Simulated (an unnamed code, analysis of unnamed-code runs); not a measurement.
# monolayer ReS2 with Sn_S

Question: what does Sn_S cost in monolayer ReS2, which spin state does it take, and where do its states lie against the vacuum level? Model: a cell of 48 host atoms with 1 S taken out and 1 Sn put in, with vacuum above and below.

Method: plane-wave PAW DFT, PBE; supercells relaxed in a periodic cell with vacuum, the primitive cell and the final single points with the Coulomb interaction cut along the normal, in the unnamed code.

### Step 1. Starting point

The cell holds 48 atoms: 16 Re, 31 S and 1 Sn. Its edges and angles: a = 13.021 Å, b = 12.811 Å, c = 34.000 Å, α = 90.0°, β = 90.0°, γ = 118.8°. It derives from ReS2 (ReS2 monolayer (from P-1)), repeated 2×2×1. Vacuum lies along c. Nearest the centre at fractional (0.646, 0.560, 0.546): Sn44 at 0.01 Å, Re37 at 2.32 Å, Re26 at 2.41 Å, Re40 at 2.43 Å, S47 at 3.12 Å, S43 at 3.14 Å, S41 at 3.23 Å, S45 at 3.28 Å.

Coordinates:

```xyz
48
Lattice="13.0210 0.0068 0.0000 -6.1859 11.2190 0.0000 0.0000 0.0000 34.0000" Properties=species:S:1:pos:R:3
Re    0.0020   -0.0021   16.9446
Re   -0.2663    4.9214   17.0554
Re    5.0224    2.3971   16.9860
Re    1.2238    2.5257   17.0140
S     3.0652    1.4318   15.8165
S     1.5978    4.4454   15.6463
S     4.6485    0.4773   18.3537
S     1.5215    0.6820   18.5699
S     3.1810    3.4909   18.1835
S    -0.0673    1.6443   15.2507
S    -0.1969    3.2751   18.7493
S    -1.7857    4.2373   15.4301
Re   -3.0909    5.6074   16.9446
Re   -3.3593   10.5309   17.0554
Re    1.9294    8.0066   16.9860
Re   -1.8691    8.1352   17.0140
S    -0.0277    7.0413   15.8165
S    -1.4952   10.0549   15.6463
S     1.5555    6.0868   18.3537
S    -1.5715    6.2915   18.5699
S     0.0881    9.1004   18.1835
S    -3.1603    7.2538   15.2507
S    -3.2899    8.8846   18.7493
S    -4.8787    9.8468   15.4301
Re    6.5125    0.0013   16.9446
Re    6.2442    4.9248   17.0554
Re   11.5329    2.4005   16.9860
Re    7.7344    2.5291   17.0140
S     9.5757    1.4352   15.8165
S     8.1083    4.4488   15.6463
S    11.1590    0.4807   18.3537
S     8.0320    0.6854   18.5699
S     9.6915    3.4944   18.1835
S     6.4432    1.6477   15.2507
S     6.3136    3.2785   18.7493
S     4.7248    4.2408   15.4301
Re    3.4196    5.6108   16.9446
Re    3.1513   10.5343   17.0554
Re    8.4399    8.0100   16.9860
Re    4.6414    8.1386   17.0140
S     6.4828    7.0447   15.8165
S     5.0153   10.0583   15.6463
S     8.0660    6.0902   18.3537
Sn    4.9390    6.2949   18.5699
S     6.5986    9.1039   18.1835
S     3.3502    7.2572   15.2507
S     3.2206    8.8880   18.7493
S     1.6318    9.8503   15.4301
```

The cell's shortest repeat is 12.8 Å.

### Step 2. The perfect sheet

One layer is cut from the bulk crystal and relaxed, atoms and in-plane cell, with the Coulomb interaction cut along the normal so that the layer doesn't feel its images.

Contents of cell/input.yaml:

```yaml
crystal:
  lattice:
    - [6.503301, 0.0, 0.0]
    - [-3.092483, 5.602696, 0.0]
    - [0.0, 0.0, 27.474152]
  atoms:
    - { symbol: Re, position: [0.0, 0.0, 0.4982485] }
    - { symbol: Re, position: [0.375957, 0.8767373, 0.5017269] }
    - { symbol: Re, position: [0.9747535, 0.4268633, 0.4995333] }
    - { symbol: Re, position: [0.4012023, 0.4498683, 0.5004403] }
    - { symbol: S, position: [0.5923179, 0.2553675, 0.456875] }
    - { symbol: S, position: [0.6208285, 0.7909729, 0.4508607] }
    - { symbol: S, position: [0.7550641, 0.0857218, 0.5491285] }
    - { symbol: S, position: [0.291657, 0.120858, 0.5566889] }
    - { symbol: S, position: [0.7836173, 0.6213516, 0.5431039] }
    - { symbol: S, position: [0.1274601, 0.2916393, 0.4367742] }
    - { symbol: S, position: [0.2484437, 0.5851185, 0.5632258] }
    - { symbol: S, position: [0.0842409, 0.7559072, 0.4433164] }
  periodic: [true, true, false]
basis:
  ecutwfc: 420
  xc_grid: 2
hamiltonian:
  xc: pbe
kpoints:
  mp_grid: { grid: [6, 6, 1] }
scf:
  occupations: { method: fermi_dirac, width: 0.02 }
  max_iter: 100
relax:
  f_tol: 0.005
  max_steps: 60
  cell: {}
output:
  forces: true
checkpoint:
  write: "../cell.run"
  compress: false
  write_wavefunctions: false
  write_every: 100000
```

Run with:

```bash
dft run input.yaml --threads 8 --pin off --max-ram 13189MiB --backend cpu --events-out ev --progress --plain --runs-dir out
```

Numbers of over 12 decimals in the logs are rounded to 6 here.

The program printed:

```text
[... repeated set-up lines and file paths are left out, and long positions are rounded to six places ...]
Warning: crystal.periodic: the lattice vector that does not repeat stood 0.000° off the slab's normal, 27.474 Å along it as the deck builds it. [...]
crystal.periodic: the lattice vector that does not repeat stood 0.000° off the slab's normal, 27.474 Å along it as the deck builds it. [...]
Engine: dft, aarch64-unknown-linux-gnu
Pseudopotentials: kind: paw
Pseudopotential: Re, paw, valence charge 15, recommended cutoff 420 eV (normal), Re.paw
Pseudopotential: S, paw, valence charge 6, recommended cutoff 420 eV (normal), S.paw
Functional definition: PBE
  parameter kappa = 0.804
  parameter beta = 0.066725
  exchange = pbe_x(kappa = kappa, mu = beta*pi^2/3)
  correlation = pbe_c(beta = beta)
Crystal: 12 atoms, lattice volume = 1120.346 Å³
Basis set: ecut = 420 eV, 21871 PW (Γ), exchange–correlation on 90×90×432 points (8 copies of the dense FFT grid, shifted against one another)
Bands: 66, of which v1, the nominal top of the filled ones, is band 54 counted from 1 (53 counted from 0)
Symmetry: 1 space group operations
Space group: P1 (ITA 1), of the structure as read, at distance tolerance 1.0e-4 Å
k-points: 20 of 36 (time reversal used)
Non-local potential: Re, projectors of the file, l = 0: 3, l = 1: 2, l = 2: 2, l = 3: 1
Non-local potential: S, projectors of the file, l = 0: 2, l = 1: 2, l = 2: 2
PAW form: soft (Blöchl's): semilocal exchange-correlation on the pseudo side does not see the compensation charge
PAW one-centre angular grid: Re, 590 points (default); XC on 64 Gauss nodes
PAW one-centre angular grid: S, 110 points (default); XC on 64 Gauss nodes
Initial density: superposition of atomic densities (neutral atoms: chi_scale 0, normalization atom), corrected by the library's trained network
Initial wavefunctions: pseudopotential atomic-orbital guess
Functional: x = pbe(κ = 0.804, μ = 0.219515), c = pbe(β = 0.066725)
SCF iter   1: F=—  HF=-50695.749818 eV  |F-HF|=—  |Δ(HF+E_count)|=         —  Δρ=3.01e-3  dr2=6.68e-2  ethr=1.77e-3  ⟨swp⟩=14.2  Hψ=9262  notcnv=0  defer=1
preconditioner: auto → Resta (q_TF=auto, 1.847 Å⁻¹)  ε∞=2.4  [insulator: Δε(μ)=1.443 eV  Ē_g=8.038 eV  σ=0.020 eV  W_gap=1.00  n_scr=108 (ndim 8)  ℏωp=9.7 eV  f_vac=0.776  D(μ)=0.00/eV (n_scr^D=0)  ε∞_Penn≈2.4  vacuum switching on, ρ_ref=4.7e-3 e/Å³]
SCF iter   2: F=—  HF=-50695.769034 eV  |F-HF|=—  |Δ(HF+E_count)|=   1.92e-2  Δρ=1.96e-3  dr2=5.75e-2  ethr=6.19e-5  ⟨swp⟩=4.7  Hψ=3639  notcnv=0  defer=71
SCF iter   3: F=—  HF=-50695.770623 eV  |F-HF|=—  |Δ(HF+E_count)|=   1.59e-3  Δρ=1.43e-3  dr2=2.99e-2  ethr=5.32e-5  ⟨swp⟩=3.2  Hψ=2292  notcnv=0  defer=71
[...]
basis re-selected at this cell: Δ(F+E_penalty+E_count) = -1.838e-4 eV, ΔP = -0.000 N/m vs the last step (what re-selecting the basis moved, of the pressure what is left beyond the Pulay correction that the steps carried, after the strain that the cell walked [...]
SCF converged after 7 iterations
Free energy (F): -50695.784494 eV
Harris-Foulkes:  -50695.784494 eV  (|F-HF|=2.10e-7)
Internal energy: -50695.784494 eV  (E = F + TS)
E sigma→0 (E₀):  -50695.784494 eV
Fermi energy:    -5.088721 eV
--- Per-component energies (eV) ---
  E_band       = -2669.216672
  E_kinetic    = 3017.343996
  E_local      = -191042.667765  (includes V_loc(G=0)·N_el)
  E_nonlocal   = 423.522726
  E_hartree    = 93728.962925
  E_xc         = -2391.018633
  E_vxc        = -1913.759309  (∫ρ·V_xc dr)
  E_paw        = -39437.750721  (= ΣΔE_a)
  E_vpaw       = -611.582905  (= ΣTr[D̂ρ^β])
  E_aug_tail   = -0.000280  (compensation charges beyond the density's cutoff)
  E_ewald      = 85005.823258
  E_smearing   = -0.000000  (= −TS)
  E_closure    = 0.000000  (closes the sum)
  Σ components = -50695.784494   (vs F -50695.784494, Δ=0.00e0)
--- Forces (eV/Å), atoms counted from 1 ---
  atom   1  Re     0.00062655     0.00006629    -0.00010599
  atom   2  Re    -0.00063365    -0.00006547     0.00014692
  atom   3  Re    -0.00038236     0.00052428    -0.00050710
  atom   4  Re     0.00042126    -0.00051332     0.00054816
  atom   5  S      0.00028003    -0.00006957     0.00048425
  atom   6  S      0.00013372     0.00011904     0.00084051
  atom   7  S     -0.00013345    -0.00013850    -0.00085816
  atom   8  S      0.00016761     0.00046773     0.00029404
  atom   9  S     -0.00031117     0.00007079    -0.00050872
  atom  10  S     -0.00037659     0.00012092     0.00002787
  atom  11  S      0.00037584    -0.00012234    -0.00004140
  atom  12  S     -0.00016819    -0.00046081    -0.00031910
  max |Σ_I F_I| component: 1.27e-6 eV/Å
--- 2D stress c σ (N/m, compression-positive) ---
       -0.002223      -0.000928      -0.000000
       -0.000928      -0.000067      -0.000000
       -0.000000      -0.000000       0.000000
  P = ½ c Tr σ = -0.0011 N/m
--- Relaxed structure (5 steps of the walk, 5 accepted, 1 SCFs on fresh bases) ---
  F+E_penalty+E_count = -50695.78449386 eV   max|allowed force component| = 8.583e-4 eV/Å   (the final SCF, on the basis selected at the relaxed cell)
  cell:  # Å, volume = 1123.2751 Å³
    - [6.510511, 0.00341774, 0]
    - [-3.092967, 5.609501, 0]
    - [0, 0, 30.748301]
  atoms:
    - { symbol: Re, position: [0.000137, -0.000371, 0.444953] }
    - { symbol: Re, position: [0.375787, 0.877105, 0.448554] }
    - { symbol: Re, position: [0.974160, 0.426733, 0.446298] }
    - { symbol: Re, position: [0.401764, 0.450001, 0.447208] }
    - { symbol: S, position: [0.591903, 0.254885, 0.408263] }
    - { symbol: S, position: [0.621720, 0.792102, 0.402726] }
    - { symbol: S, position: [0.754204, 0.084633, 0.490780] }
    - { symbol: S, position: [0.291368, 0.121400, 0.497810] }
    - { symbol: S, position: [0.784021, 0.621849, 0.485243] }
    - { symbol: S, position: [0.128872, 0.293041, 0.389861] }
    - { symbol: S, position: [0.247051, 0.583693, 0.503645] }
    - { symbol: S, position: [0.084555, 0.755334, 0.395696] }
```

Wall time 3.2 min (8 threads of Arm Neoverse N1, shared host); peak memory 3.4 GiB.

The in-plane vectors went from 6.503 and 6.400 Å, as in the bulk, to 6.511 and 6.406 Å; the layer is 3.50 Å thick between its outer atoms.

### Step 3. Does the sheet stay flat and symmetric?

The defect-free supercell is relaxed from atoms displaced by 0.08 Å at random. A buckling or a charge-density wave of the sheet itself would otherwise be counted to the defect.

Contents of pristine.relax/input.yaml:

```yaml
crystal:
  lattice:
    - [13.0210221976, 0.0068354754, 0.0]
    - [-6.1859342967, 11.2190024621, 0.0]
    - [0.0, 0.0, 15.0]
  atoms:
    - { symbol: Re, position: [6.83504e-05, -0.0001855852, 0.4963092758] }
    - { symbol: Re, position: [0.1878935048, 0.4385527184, 0.5036906968] }
    - { symbol: Re, position: [0.4870798057, 0.2133664651, 0.4990681122] }
    - { symbol: Re, position: [0.2008819425, 0.2250006333, 0.5009318598] }
[... 38 atom lines left out ...]
    - { symbol: S, position: [0.8771021122, 0.5423164089, 0.5902498084] }
    - { symbol: S, position: [0.6456842095, 0.5606999318, 0.604661608] }
    - { symbol: S, position: [0.8920105888, 0.8109246288, 0.578900926] }
    - { symbol: S, position: [0.5644360953, 0.646520662, 0.3833770007] }
    - { symbol: S, position: [0.6235257389, 0.7918464699, 0.6166229993] }
    - { symbol: S, position: [0.5422775564, 0.8776671372, 0.3953384733] }
basis:
  ecutwfc: 420
  xc_grid: 2
hamiltonian:
  xc: pbe
kpoints:
  mp_grid: { grid: [2, 2, 1] }
scf:
  occupations: { method: fermi_dirac, width: 0.01 }
  max_iter: 100
output:
  forces: true
relax:
  f_tol: 0.015
  max_steps: 100
  random_displacement: { amplitude: 0.08, seed: 7035 }
```

The program printed:

```text
[...]
Crystal: 48 atoms, lattice volume = 2191.877 Å³
Basis set: ecut = 420 eV, 42781 PW (Γ), exchange–correlation on 180×180×216 points (8 copies of the dense FFT grid, shifted against one another)
Bands: 264, of which v1, the nominal top of the filled ones, is band 216 counted from 1 (215 counted from 0)
Symmetry: 1 space group operations
k-points: 4
[...]
SCF iter   1: F=—  HF=-202780.606441 eV  |F-HF|=—  |Δ(HF+E_count)|=         —  Δρ=4.65e-3  dr2=3.80e-1  ethr=1.77e-3  ⟨swp⟩=8.0  Hψ=4495  notcnv=0  defer=99
[...]
SCF iter  11: F=-202780.654637 eV  HF=-202780.654639 eV  |F-HF|=2.02e-6  |Δ(HF+E_count)|=   3.64e-8  Δρ=6.32e-6  dr2=2.45e-6  ethr=1.30e-9  ⟨swp⟩=4.0  Hψ=2785  notcnv=0
SCF 1 converged in 11 iterations: F = -202780.654637 eV  dr2 = 2.45e-6
[...]
- { symbol: S, position: [0.376628, 0.042258, 0.590589] }
    - { symbol: S, position: [0.145171, 0.060573, 0.604976] }
    - { symbol: S, position: [0.391482, 0.310780, 0.579275] }
    - { symbol: S, position: [0.063901, 0.146353, 0.383705] }
    - { symbol: S, position: [0.123075, 0.291781, 0.616907] }
    - { symbol: S, position: [0.041790, 0.377594, 0.395653] }
    - { symbol: Re, position: [-0.000428, 0.499678, 0.496672] }
    - { symbol: Re, position: [0.187453, 0.938506, 0.503979] }
    - { symbol: Re, position: [0.486603, 0.713294, 0.499433] }
    - { symbol: Re, position: [0.200393, 0.724908, 0.501247] }
[...]
- { symbol: Re, position: [0.499541, 0.499661, 0.496708] }
    - { symbol: Re, position: [0.687413, 0.938476, 0.503988] }
    - { symbol: Re, position: [0.986603, 0.713286, 0.499392] }
    - { symbol: Re, position: [0.700364, 0.724859, 0.501234] }
[...]
- { symbol: S, position: [0.891480, 0.810754, 0.579218] }
    - { symbol: S, position: [0.563819, 0.646340, 0.383731] }
    - { symbol: S, position: [0.623126, 0.791789, 0.616955] }
    - { symbol: S, position: [0.541788, 0.877602, 0.395682] }
[key lines of the parts left out:]
SCF converged after 3 iterations
Free energy (F): -202783.135525 eV
Fermi energy:    1.407157 eV
```

The job ended after 3.2 min (8 threads; peak memory 9.7 GiB; 25 min of CPU time).

At a 2×2×1 Γ-centred mesh the symmetric supercell lies within 1 meV an atom of the primitive cell's dense mesh.

It returns to the energy of the symmetric cell, so the symmetric sheet is kept as the host.

### Step 4. Band edges against the vacuum level

With the interaction cut along the normal, the potential far from the sheet is the zero of energy, so band edges and defect states of different cells share one scale, as long as a cell has no dipole along the normal.

Contents of host/input.yaml:

```yaml
crystal:
  lattice:
    - [6.5105110988, 0.0034177377, 0.0]
    - [-3.0929671484, 5.609501231, 0.0]
    - [0.0, 0.0, 34.0]
  atoms:
    - { symbol: Re, position: [0.0001367007, -0.0003711705, 0.4983717393] }
    - { symbol: Re, position: [0.3757870096, 0.8771054368, 0.5016282486] }
    - { symbol: Re, position: [0.9741596114, 0.4267329302, 0.499588873] }
    - { symbol: Re, position: [0.401763885, 0.4500012665, 0.5004111146] }
    - { symbol: S, position: [0.5919027802, 0.2548850044, 0.4651908443] }
    - { symbol: S, position: [0.621719711, 0.7921017555, 0.4601839706] }
    - { symbol: S, position: [0.7542042245, 0.0846328178, 0.5398160919] }
    - { symbol: S, position: [0.291368419, 0.1213998636, 0.5461742388] }
    - { symbol: S, position: [0.7840211776, 0.6218492576, 0.5348092321] }
    - { symbol: S, position: [0.1288721905, 0.293041324, 0.4485486768] }
    - { symbol: S, position: [0.2470514778, 0.5836929397, 0.5514513232] }
    - { symbol: S, position: [0.0845551127, 0.7553342744, 0.4538257971] }
  periodic: [true, true, false]
basis:
  ecutwfc: 420
  xc_grid: 2
hamiltonian:
  xc: pbe
kpoints:
  mp_grid: { grid: [4, 4, 1] }
  band_path: { path: [VBM, CBM], npoints: 1 }
scf:
  occupations: { method: fixed }
  max_iter: 100
output:
  forces: true
  eigenvalues: true
  write_potential: true
  volumetric_format: npy
```

The program printed:

```text
[...]
Warning: the atoms were moved onto the symmetric positions of the space group found under crystal.symmetry.tolerance 1.0e-5 (fractional; [...]
[...]
Crystal: 12 atoms, lattice volume = 1242.064 Å³
Basis set: ecut = 420 eV, 24197 PW (Γ), exchange–correlation on 90×90×480 points (8 copies of the dense FFT grid, shifted against one another)
Bands: 66, of which v1, the nominal top of the filled ones, is band 54 counted from 1 (53 counted from 0)
Symmetry: 2 space group operations
[...]
k-points: 10 of 16
[...]
SCF iter   1: F=—  HF=-50695.760735 eV  |F-HF|=—  |Δ(HF+E_count)|=         —  Δρ=2.86e-3  dr2=6.95e-2  ethr=1.77e-3  ⟨swp⟩=8.3  Hψ=3741  notcnv=0  defer=94
[...]
SCF iter   9: F=-50695.783904 eV  HF=-50695.783904 eV  |F-HF|=1.43e-7  |Δ(HF+E_count)|=   1.07e-7  Δρ=2.09e-6  dr2=8.86e-8  ethr=9.26e-11  ⟨swp⟩=31.8  Hψ=9717  notcnv=0
SCF 1 converged in 9 iterations: F = -50695.783904 eV  dr2 = 8.86e-8
[...]
NSCF: frozen V_eff on 20 k-points
[...]
WARN: The input density's exchange-correlation potential varies sharply where the density is thin. Do not read a vacuum level from v_tot or v_xc, or from such a field of the output density. [...]
SCF converged after 9 iterations
Free energy (F): -50695.783904 eV
[...]
Internal energy: -50695.783904 eV  (E = F + TS)
E sigma→0 (E₀):  -50695.783904 eV
Fermi energy:    -5.819421 eV
[...]
--- Forces (eV/Å), atoms counted from 1 ---
  atom   1  Re    -0.00200376    -0.00142393     0.00114894
  atom   2  Re     0.00200376     0.00142393    -0.00114894
  atom   3  Re    -0.00063220     0.00109273     0.00008475
  atom   4  Re     0.00063220    -0.00109273    -0.00008475
  atom   5  S      0.00025060    -0.00033468     0.00058795
  atom   6  S      0.00070160     0.00095885     0.00065057
  atom   7  S     -0.00070160    -0.00095885    -0.00065057
  atom   8  S     -0.00021458    -0.00049281     0.00009018
  atom   9  S     -0.00025060     0.00033468    -0.00058795
  atom  10  S      0.00024590     0.00055021     0.00032487
  atom  11  S     -0.00024590    -0.00055021    -0.00032487
  atom  12  S      0.00021458     0.00049281    -0.00009018
  max |Σ_I F_I| component: 1.08e-19 eV/Å
--- Band table (eV; the first three rows and the last of 10) ---
[...]
[... further k-points left out ...]
```

Elapsed: 79 s, on 8 threads; peak memory 3.8 GiB; 10 min of CPU time.

Reading the cycles: dr2 is the Hartree energy of the density residual (eV), the measure of convergence; HF is the Harris–Foulkes estimate of the energy, which meets the free energy F at convergence.

The band edges were searched for over the zone, on the density of this mesh. The valence top lies 5.81 eV and the conduction bottom 4.39 eV below the vacuum level: a gap of 1.42 eV.

[end of part 1 of 3]

[Logs are printed without paths, hosts, clocks, repeated set-up lines and the standing remarks that a program may print on its own settings, such as how far it seeks lower states.]

[Hosts, paths, dates, database ids (printed as entryN), source tags and the programs' standing remarks are cut or masked in the printed files.]

[Maps of the electrostatic potential energy from the unnamed code leave out the sawtooth potential of an applied field or a dipole correction, so their vacuum need not be flat.]
